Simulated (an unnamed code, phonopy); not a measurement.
# Ge (Germanium, Fd-3m): a volume series of phonon spectra, part 4 of 4

Wanted: mode Grüneisen parameters of Germanium and a free-energy fit over volumes.

What experiment has found for this phase:
- volume expansion coefficient 16.2 1e-6/K, heat capacity C_P per formula unit 23.3 J/mol/K and bulk modulus 78 GPa near room temperature (given in “High-Throughput Prediction of Finite-Temperature Properties using the Quasi-Harmonic Approximation”, 2016, arXiv:1603.06924)

unnamed code; DFT LDA, scalar-relativistic, plane waves, PAW; PAW set soft_1.

So far. Step 14 (Single point at a scaled cell, V/V0 1.05): The run ends at a pressure of -3.10 GPa. Step 15 (Phonons, V/V0 1.05): No mode is imaginary beyond numerical noise at the solved wavevectors. The highest zone-centre mode (no LO–TO term) moved by -6.6 % for a volume change of +5.0 %.

## (16) Mode Grüneisen parameters

This step: DFT LDA, scalar-relativistic, plane waves, PAW; PAW set soft_1 (phonopy 4.10.0).

Numbers from this step:

| Property | Result |
| --- | --- |
| share of modes with a negative Grüneisen parameter | 0.211 |

Mean Grüneisen, by row:

```
T (K)  heat-capacity-weighted mean  root mean square
   50                        0.024             0.717
  100                        0.492             0.972
  200                        0.717             1.082
  300                        0.763             1.103
  500                        0.786             1.114
  800                        0.795             1.118
```

The mean mode Grueneisen parameter by wavenumber:

```
wavenumber (cm⁻¹)  mean mode Grueneisen parameter
                5                               -
               14                           0.355
               24                           0.399
               34                            0.48
               44                           0.229
               53                         -0.0441
               63                          -0.416
               73                          -0.516
               82                          -0.403
               92                         -0.0835
              102                           0.181
              111                           0.791
              121                            1.27
              131                            1.23
              140                            1.21
              150                            1.16
              160                            1.15
              170                            1.12
              179                            1.11
              189                            1.09
              199                            1.05
              208                            1.23
              218                             1.4
              228                            1.41
              237                             1.4
              247                            1.32
              257                            1.28
              266                            1.45
              276                            1.37
              286                            1.27
```

Volume series, by row:

```
 V/V0  V (Å³/atom)  pressure (GPa)  E - E0 (meV/atom)  gap (eV)  zero-point energy (meV/atom)  lowest on the path (cm⁻¹)  highest at Gamma without the LO-TO term (cm⁻¹)
 0.97        21.54           2.359              4.753     0.204                         36.11                          0                                           301.7
0.985        21.87           1.131              1.156      0.13                         35.52                          0                                           295.6
    1         22.2           0.009                  0         0                         34.93                          0                                           289.4
1.015        22.54           -1.02              1.075         0                         34.35                          0                                           283.5
 1.03        22.87          -1.965                4.2         0                         33.78                          0                                           277.8
 1.05        23.32          -3.103              11.26         0                         33.04                          0                                           270.5
```

Optical frequency at Gamma without the LO-TO term, mode 4 against V/V0:

```
  V/V0  optical frequency at Gamma without the LO-TO term, mode 4 (cm⁻¹)
0.9700                                                               302
0.9850                                                               296
1.0000                                                               289
1.0150                                                               284
1.0300                                                               278
1.0500                                                               270
```

Grüneisen at points, by row:

```
point  branch  frequency (cm⁻¹)  mode Grüneisen parameter
    Γ       4             289.4                      1.38
    X       1              73.7                     -1.61
    X       3             234.9                      1.13
    X       5             266.7                      1.55
    U       1              83.1                     -0.76
    U       2             103.4                      0.11
    U       3             205.9                      1.18
    U       4             212.3                      1.39
    U       5               266                      1.51
    U       6               276                      1.49
    K       1              83.1                     -0.76
    K       2             103.4                      0.11
    K       3             205.9                      1.18
    K       4             212.3                      1.39
    K       5               266                      1.51
    K       6               276                      1.49
    L       1                59                     -1.29
    L       3             216.9                      0.62
    L       4             236.9                      1.72
    L       5               281                      1.33
    W       1             105.9                      0.03
    W       3               201                      1.28
    W       5             269.2                      1.55
```

## (17) Free-energy fit

Numbers from this step:

- volume expansion coefficient at 300 K: 19.55 1e-6/K
- isothermal bulk modulus at 300 K: 68.46 GPa
- C_P at 300 K: 23.20 J/mol-atom/K
- Grüneisen parameter at 300 K: 0.781

Table of energy (each curve on its own zero) by volume; values in meV/atom:

```
volume (Å³/atom)  static  F at 0 K  F at 300 K  F at 1300 K
          21.539    4.75      6.24        7.41         15.1
          21.872    1.16      2.05        2.81         7.61
          22.205       0      0.31        0.62         2.46
          22.538    1.07       0.8        0.64        -0.59
          22.871     4.2      3.36        2.68        -1.69
          23.315    11.3      9.68        8.28         -0.4
```

Phonopy-qha, vinet fit of F(V) at each temperature; no electronic free energy. Qha vinet, by row:

```
T (K)  fitted volume (Å³/atom)  alpha_V (1e-6/K)  B_T (GPa)  C_P (J/mol-atom/K)  Grueneisen
  100                     22.3              7.58      70.26               14.21      0.5019
  150                    22.31             13.27      69.86               18.77      0.6645
  200                    22.33             16.48      69.41               21.13      0.7302
  250                    22.35             18.35      68.94               22.43      0.7625
  300                    22.37             19.55      68.46                23.2      0.7812
  350                    22.39             20.39      67.97                23.7      0.7934
  400                    22.41             21.02      67.48               24.04      0.8022
  450                    22.44             21.53      66.98               24.29      0.8091
  500                    22.46             21.97      66.49               24.47      0.8147
  550                    22.49             22.35      65.99               24.62      0.8196
  600                    22.51              22.7      65.49               24.74       0.824
  650                    22.54             23.02         65               24.84       0.828
  700                    22.56             23.33       64.5               24.93      0.8317
  750                    22.59             23.63         64                  25      0.8352
  800                    22.62             23.92      63.51               25.07      0.8386
  850                    22.64              24.2      63.01               25.13       0.842
  900                    22.67             24.48      62.52               25.19      0.8452
  950                     22.7             24.76      62.03               25.25      0.8483
 1000                    22.73             25.04      61.53                25.3      0.8515
 1050                    22.76             25.32      61.04               25.35      0.8546
 1100                    22.79              25.6      60.55                25.4      0.8576
 1150                    22.81             25.88      60.06               25.45      0.8607
 1200                    22.84             26.16      59.57                25.5      0.8637
 1250                    22.87             26.45      59.08               25.55      0.8667
```

The volume expansion coefficient, phonopy-qha, Vinet by temperature:

temperature (K), volume expansion coefficient, phonopy-qha, Vinet (1e-6/K) and a bar from the least value:
```
       75        3.9 
      125       10.8 #########
      200       16.5 #################
      250       18.4 ###################
      300       19.6 #####################
      350       20.4 ######################
      425       21.3 #######################
      475       21.8 ########################
      525       22.2 ########################
      600       22.7 #########################
      650       23.0 #########################
      700       23.3 ##########################
      750       23.6 ##########################
      825       24.1 ###########################
      875       24.3 ###########################
      925       24.6 ###########################
     1000       25.0 ############################
     1050       25.3 ############################
     1100       25.6 #############################
     1150       25.9 #############################
     1225       26.3 ##############################
     1275       26.6 ##############################
```

The fit gives a volume expansion of 19.6 × 10⁻⁶/K at 300 K.

## (18) What came out

```yaml
volume_expansion_coefficient_at_300_k: 19.55 1e-6/K
isothermal_bulk_modulus_at_300_k: 68.46 GPa
c_p_at_300_k: 23.20 J/mol-atom/K
grueneisen_parameter_at_300_k: 0.781
mean_mode_grueneisen_parameter_at_300_k: 0.763
```

**Reading.** Near room temperature Germanium expands by 19.6 × 10⁻⁶/K in volume by LDA, with C_P = 23.2 J/(mol K) per mole of atoms and B_T = 68.5 GPa. C_P at room temperature is 93 % of the classical 3R an atom. A measured volume expansion coefficient near room temperature is 16.2 1e-6/K (arXiv:1603.06924); the calculated 19.6 1e-6/K differs by +21 %. A measured bulk modulus near room temperature is 78 GPa (arXiv:1603.06924); the calculated 68.5 GPa differs by -12 %. The table does not say whether its value is isothermal or adiabatic. A measured heat capacity per formula unit near room temperature is 23.3 J/mol/K (arXiv:1603.06924); the calculated 23.2 J/mol/K agrees within half a per cent. The fit leaves out the electrons' free energy, which adds to C_P and to the expansion of a metal at high temperature. The heat-capacity-weighted Grüneisen parameter goes from 0.024 at 50 K to 0.795 at 800 K; 21 % of the modes stiffen on expansion. Weighting γ by the density of states and each mode's heat capacity at 300 K, the lowest third of the frequency range (cuts at 100 and 200 cm⁻¹) pulls the cell inward, while the rest pushes it outward. Among the labelled points γ is largest for branch 4 at L (237 cm⁻¹, 1.7) and most negative for branch 1 at X (73.7 cm⁻¹, -1.6). The PAW files were made for PBE and are used here under another functional, for which the program regenerates the frozen cores. This functional closes the gap of a crystal that is a semiconductor, so the runs use smearing; on a Γ-centred mesh partly filled states at the band edge can then soften the optical modes and make the results hang on the k-mesh, which was not tested here.

Wall times in the study that this comes from, which may hold more runs than are used here (unnamed code, LDA, Ge, 2 atoms, cutoff 420 eV), all on 8 threads of Arm Neoverse V2, shared host:

| run | k-mesh | q-mesh | runs | wall time |
| --- | --- | --- | --- | --- |
| SCF | 6×6×6 | – | 1 | 0.75 s |
| cell relaxation | 14×14×14 | – | 1 | 2.4 s |
| cell relaxation | 16×16×16 | – | 1 | 1.7 s |
| DFPT phonons | 16×16×16 | 4×4×4 | 6 | 3 to 3.1 min each |
| SCF | 16×16×16 | – | 5 | 0.82 to 1.3 s each |

[Logs are printed without paths, hosts, clocks, repeated set-up lines and the standing remarks that a program may print on its own settings, such as how far it seeks lower states.]

[Hosts, paths, dates, database ids (printed as entryN), source tags and the programs' standing remarks are cut or masked in the printed files.]

[A step with changed settings may run another functional than the one named; its input shows which.]

[Pressures of single members of a volume series are the stress at the run's cutoff; with an incomplete basis they can lie off −dE/dV of the same runs, and they are not shown converged.]
